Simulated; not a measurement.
# B_Mg in MgO (Fm-3m), charge 0, part 2 of 2

Wanted: the geometry of B_Mg at charge 0 in MgO (Fm-3m), and the states that it brings. We take a cell of 54 host atoms with 1 Mg taken out and 1 B put in.

Plane-wave PAW DFT, r2SCAN; relaxation and single points of a defect supercell.

So far. Step 2 (Relaxation, r2SCAN): Among the atoms that came to bonding distance: O28–B51 1.54 Å (from 2.10); O32–B51 1.54 Å (from 2.10); O34–B51 1.54 Å (from 2.10).

## (3) Single point

Level of this step: plane-wave PAW DFT, r2SCAN; single point of a neutral defect supercell on the structure relaxed with r2SCAN; PAW set soft_1.

The relaxed structure is kept and the sampling changed to a 2×2×2 shifted mesh. This run also reports how far each state near the gap is spread, and the spin density at the nuclei.

The sampling is now a 2×2×2 shifted mesh.

q0_M1.point/input.yaml

```yaml
crystal:
  checkpoint: "../q0_M1.relax.run"
  host: checkpoint
basis:
  ecutwfc: 500
  xc_grid: 2
hamiltonian:
  xc: r2scan
  pseudopotentials: { kind: paw, paw: { folder: soft_1 } }
kpoints:
  mp_grid: { grid: [2, 2, 2], shift: [0.5, 0.5, 0.5] }
magnetization:
  spin_polarized: true
  initial_magnetization: 1
  spin_locking: { lock_magnetization: hard }
scf:
  occupations: { method: fermi_dirac, width: 0.01 }
  max_iter: 80
output:
  forces: true
  eigenvalues: true
  charged_corrections:
    epsilon: 3.24
    static_epsilon: 10.37
    defect_position: [0.666667, 0.666667, 0.333333]
  eigenstates: { localisation: true }
  populations: true
  efg: {}
checkpoint:
  read: "../q0_M1.relax.run"
  write: "../q0_M1.point.run"
  compress: false
  write_wavefunctions: false
  write_every: 100000
```

Command:

```
dft run input.yaml --threads 4 --pin off --max-ram 7536MiB --backend cpu --events-out ev --progress --plain --runs-dir out
```

Numbers of over 12 decimals in the logs are rounded to 6 here.

Output:

```text
[...]
crystal.checkpoint: the structure is that of <dir>, a `relax` run, at its step 12: its result, under r2scan at a charge of 0 e; 54 atoms read, 0 with a starting moment; crystal.structure_sha256 for this input is
[...]
Crystal: 54 atoms, lattice volume = 502.776 Å³
Basis set: ecut = 500 eV, 12675 PW (Γ), exchange–correlation on 144×144×144 points (8 copies of the dense FFT grid, shifted against one another)
Bands: 267, of which v1, the nominal top of the filled ones, is band 213 counted from 1 (212 counted from 0)
Symmetry: 1 space group operations
[...]
k-points: 4 of 8 (time reversal used)
[...]
Stability of the state it starts from, as read at its close in the collinear treatment: not read, because the mixer in use, unlike msr1, does not test its closes by its own steps (another_mixer); its run was given moments
Starting moments: Σ|m| = 1 μB on 54 of 54 sites; this step starts from the density that it was given
[...]
SCF iter   9: F=-65678.879995 eV  HF=-65678.879995 eV  |F-HF|=7.96e-9  |Δ(HF+E_count)|=   6.82e-8  Δρ=1.83e-6 (↑1.83e-6 ↓1.60e-6)  dr2=3.87e-8  dr2_τ=6.66e-10  dr2_m=6.48e-10  M=1.000 μB ∫|m|=1.083 μB  ethr=2.35e-11  ⟨swp⟩=7.4  Hψ=7425  notcnv=0
SCF 1 converged in 9 iterations: F = -65678.879995 eV  dr2 = 3.87e-8
[...]
this state was not tested for a lower state beside it, because the mixer in use, unlike msr1, does not test its closes by its own steps (another_mixer; see scf.mixing.algorithm and scf.lower_state_search)
SCF converged after 9 iterations
Magnetization: 1.0000 μB (213.0000 up, 212.0000 down)
Absolute magnetization: 1.0826 μB (∫|ρ↑−ρ↓|, with the PAW one-centre terms)
[...]
Per-site moments (μB) at R_I (Å): [(0.00119155, 0.806265), (0.00259945, 0.831816), (3.372478937657783e-5, 0.857848), [... 51 left out ...]
Free energy (F): -65678.879995 eV
[...]
Internal energy: -65678.879995 eV  (E = F + TS)
E sigma→0 (E₀):  -65678.879995 eV
Fermi energy:    12.690644 (↑ 12.817038, ↓ 10.585646) eV
[...]
--- Forces (eV/Å), atoms counted from 1 ---
  atom   1  Mg    -0.00270177     0.00199498    -0.00583139
  atom   2  O      0.01612227    -0.01140137    -0.00357753
  [... 6 atoms left out ...]
  atom   9  Mg     0.01940105    -0.01510657    -0.00218160
  [... 3 atoms left out ...]
  atom  13  Mg     0.01704134    -0.00138420    -0.01650335
  [... 1 atom left out ...]
  atom  15  Mg     0.00677295    -0.00516528    -0.00862339
  [... 12 atoms left out ...]
  atom  28  O     -0.04168550    -0.02484049    -0.21465276
  [... 3 atoms left out ...]
  atom  32  O     -0.03795543    -0.20804176    -0.02621286
  [... 1 atom left out ...]
  atom  34  O      0.23041496     0.04979073     0.05288240
  [... 9 atoms left out ...]
  atom  44  O     -0.01518152     0.00225465     0.00304863
  [... 1 atom left out ...]
  atom  46  O     -0.00828781     0.01706221    -0.00643099
  [... 3 atoms left out ...]
  atom  50  O     -0.00742753    -0.00799228     0.01869888
  atom  51  B     -0.11783476     0.11456167     0.13041989
  [... 3 atoms left out ...]
  max |Σ_I F_I| component: 1.40e-2 eV/Å
--- PAW observables at the nuclei: V_zz in 10²¹ V/m², potentials from the cell's mean, atoms counted from 1 ---
  [... 16 lines on atoms farther from the defect left out ...]
  atom   9  Mg V_zz =    -0.664832   η = 0.6579   by run symmetry: allowed
            electrostatic potential = -1105.564556 V   contact ρ = 7811.508546 e/Å³   contact ρ_s (e/Å³): all electrons -0.006657, valence -0.006661
  [... 6 lines on atoms farther from the defect left out ...]
  atom  13  Mg V_zz =    -0.665447   η = 0.6551   by run symmetry: allowed
[...]
atom  15  Mg V_zz =    -0.678731   η = 0.6413   by run symmetry: allowed
[...]
atom  28  O  V_zz =    +7.185570   η = 0.0176   by run symmetry: allowed
[...]
atom  32  O  V_zz =    +7.192380   η = 0.0176   by run symmetry: allowed
[...]
atom  34  O  V_zz =    +7.183124   η = 0.0220   by run symmetry: allowed
[...]
atom  44  O  V_zz =    -2.788800   η = 0.0796   by run symmetry: allowed
[...]
atom  46  O  V_zz =    -2.788380   η = 0.0816   by run symmetry: allowed
[...]
atom  50  O  V_zz =    -2.786934   η = 0.0812   by run symmetry: allowed
[...]
atom  51  B  V_zz =    -1.832190   η = 0.0055   by run symmetry: allowed
[...]
--- Band table (eV; the first three rows and the last of 8) ---
[...]
[... further k-points left out ...]
--- Löwdin populations: 54 sites ---
  site symbol       q [e]    m [muB]
     0     Mg      8.4358     0.0016
     1      O      7.4243     0.0026
  [... 6 atoms left out ...]
     8     Mg      8.4323     0.0002
  [... 3 atoms left out ...]
    12     Mg      8.4323     0.0002
  [... 1 atom left out ...]
    14     Mg      8.4321     0.0002
  [... 12 atoms left out ...]
    27      O      7.0323     0.0233
  [... 3 atoms left out ...]
    31      O      7.0331     0.0233
  [... 1 atom left out ...]
    33      O      7.0319     0.0233
  [... 9 atoms left out ...]
    43      O      7.4211     0.0230
  [... 1 atom left out ...]
    45      O      7.4210     0.0231
  [... 3 atoms left out ...]
    49      O      7.4211     0.0230
    50      B      2.8460     0.7698
  [... 3 atoms left out ...]
  spilling = 0.008506 (of n_electrons = 425.000000)
```

The job ended after 2.4 min (4 threads of Arm Neoverse V1, shared host; peak memory 3.9 GiB).

Under r2SCAN at a 2×2×2 shifted mesh the largest force component on this structure is 0.23 eV/Å, so it isn't at rest in these settings.

From eigenstates.tsv, first k-point; energies on the run's zero. The participation number counts the atoms that a state is spread over, of 54; bands count from 0.

| spin | band | energy (eV) | occupation | participation | largest share on | share |
| --- | --- | --- | --- | --- | --- | --- |
| down | 206 | 7.221 | 1.00 | 15.4 | O50 | 0.15 |
| down | 207 | 7.227 | 1.00 | 17.0 | O44 | 0.17 |
| down | 208 | 7.325 | 1.00 | 15.6 | O44 | 0.16 |
| down | 209 | 7.465 | 1.00 | 15.6 | O46 | 0.15 |
| down | 210 | 7.605 | 1.00 | 5.0 | O44 | 0.42 |
| down | 211 | 7.747 | 1.00 | 5.8 | O46 | 0.28 |
| down | 212 | 13.423 | 0.00 | 48.9 | B51 | 0.04 |
| down | 213 | 15.133 | 0.00 | 15.0 | B51 | 0.22 |
| down | 214 | 15.577 | 0.00 | 18.2 | B51 | 0.19 |
| down | 215 | 15.903 | 0.00 | 36.1 | O34 | 0.07 |
| down | 216 | 15.965 | 0.00 | 32.1 | O28 | 0.06 |
| up | 207 | 7.207 | 1.00 | 17.8 | O44 | 0.16 |
| up | 208 | 7.303 | 1.00 | 15.8 | O44 | 0.15 |
| up | 209 | 7.427 | 1.00 | 15.2 | O46 | 0.14 |
| up | 210 | 7.549 | 1.00 | 6.7 | O44 | 0.36 |
| up | 211 | 7.693 | 1.00 | 6.5 | O46 | 0.26 |
| up | 212 | 11.805 | 1.00 | 3.3 | B51 | 0.53 |
| up | 213 | 13.676 | 0.00 | 43.9 | B51 | 0.06 |
| up | 214 | 15.331 | 0.00 | 42.3 | O24 | 0.05 |
| up | 215 | 15.832 | 0.00 | 37.9 | O34 | 0.06 |
| up | 216 | 15.871 | 0.00 | 29.8 | O28 | 0.06 |
| up | 217 | 16.078 | 0.00 | 45.5 | O34 | 0.04 |

Under r2SCAN at the first k-point of a 2×2×2 shifted mesh, the highest filled state is spin up, spread over 3 of 54 atoms, and the lowest empty one, 1.62 eV above it, is spin down, spread over 49 of 54 atoms.

Löwdin populations of the atoms near the centre, and their excess over far atoms of the same element, which can also hold differences between inequivalent host sites (the log counts sites from 0):

| atom | distance from the centre (Å) | electrons | excess |
| --- | --- | --- | --- |
| B51 | 0.68 | 2.846 | - |
| O32 | 1.87 | 7.033 | -0.391 |
| O28 | 1.87 | 7.032 | -0.391 |
| O34 | 1.88 | 7.032 | -0.392 |
| O44 | 2.29 | 7.421 | -0.003 |
| O50 | 2.29 | 7.421 | -0.003 |
| O46 | 2.29 | 7.421 | -0.003 |
| Mg13 | 2.88 | 8.432 | -0.005 |

The largest moments in the atoms' spheres: B51 0.24, O46 0.03, O50 0.03, O44 0.03, O28 0.03, O32 0.03 μB.

Contact couplings A = (2/3) μ0 ge μB gN μN ρs / (2S h), for each element's most abundant magnetic isotope:

| atom | isotope | distance from the centre (Å) | contact spin density (e/Å³) | A (MHz) |
| --- | --- | --- | --- | --- |
| B51 | 11B | 0.68 | 3.50 | 743.9 |
| O32 | 17O | 1.87 | 0.745 | -67.0 |
| O28 | 17O | 1.87 | 0.744 | -66.8 |
| O34 | 17O | 1.88 | 0.736 | -66.1 |
| O46 | 17O | 2.29 | 0.490 | -44.0 |
| O50 | 17O | 2.29 | 0.488 | -43.9 |
| O44 | 17O | 2.29 | 0.487 | -43.7 |
| O16 | 17O | 3.70 | 0.0706 | -6.3 |
| O2 | 17O | 4.66 | 0.0606 | -5.4 |
| O12 | 17O | 4.67 | 0.0606 | -5.4 |

From the caveats of place-levels on the r2SCAN run of this state at a 2×2×2 shifted mesh, each cut to its opening words:

- charge 0 (1 μB): its alignment with the host at atomic sites is doubtful: the cell is too small to show whether the defect's potential has decayed: take a larger one
- charge 0 (1 μB): the far atoms show a dipole or second moment of the defect's charge, for which the correction takes or leaves out 0.502 eV: further moments aren't read, and [...]
- charge 0 (1 μB): flagged: stability check not made

## (4) Outcome

```json
{
 "charge": "0",
 "total moment": "1.00 μB, locked in the input",
 "energy gained in the first finished relaxation of this state as set up": "3.27 eV, from the randomly displaced start",
 "largest displacement from the ideal sites": "0.68 Å",
 "neighbours of B51": "O 1.54, O 1.54, O 1.54, Mg 2.55, Mg 2.55, Mg 2.55 Å",
 "move of B51 off its site": "0.68 Å",
 "highest filled state at the first k-point": "spin up, spread over 3 of 54 atoms",
 "lowest empty state at the first k-point": "1.62 eV above it, spin down, spread over 49 of 54 atoms"
}
```

At charge 0 the cell relaxes by 3.27 eV from its start (a figure that depends in part on that start) in its first finished relaxation; after the last one (r2SCAN) atoms stand up to 0.68 Å from the ideal sites; at the first k-point the highest filled state is spread over 3 of 54 atoms and the lowest empty one lies 1.62 eV above it. place-levels (r2SCAN) holds charge 0 at 1 μB, and puts (+1/0) at 4.79 eV and (0/−1) at 5.86 eV above the valence top, with a gap of 5.68 eV. The energy fell by 3.272 eV from the randomly displaced start; against the sites as typed, B51 ends farthest off, by 0.68 Å, once the mean shift is taken out. B51 ends 0.68 Å from where it was put, so the defect's name tells the start alone. Keep in mind: the images are only 8.9 Å apart; r2SCAN makes the gap too small and tends to spread out bound carriers; force components of up to 0.23 eV/Å remain in a run at the final settings.

[Logs are printed without paths, hosts, clocks, repeated set-up lines and the standing remarks that a program may print on its own settings, such as how far it seeks lower states.]

[Hosts, paths, dates, database ids (printed as entryN), source tags and the programs' standing remarks are cut or masked in the printed files.]

[A defect's name tells the site on which it was built; relaxed atoms can leave that site.]

[For some hosts the program warned that the k-mesh of the response run may be too coarse for force constants and the static dielectric constant; such warnings are not shown here.]
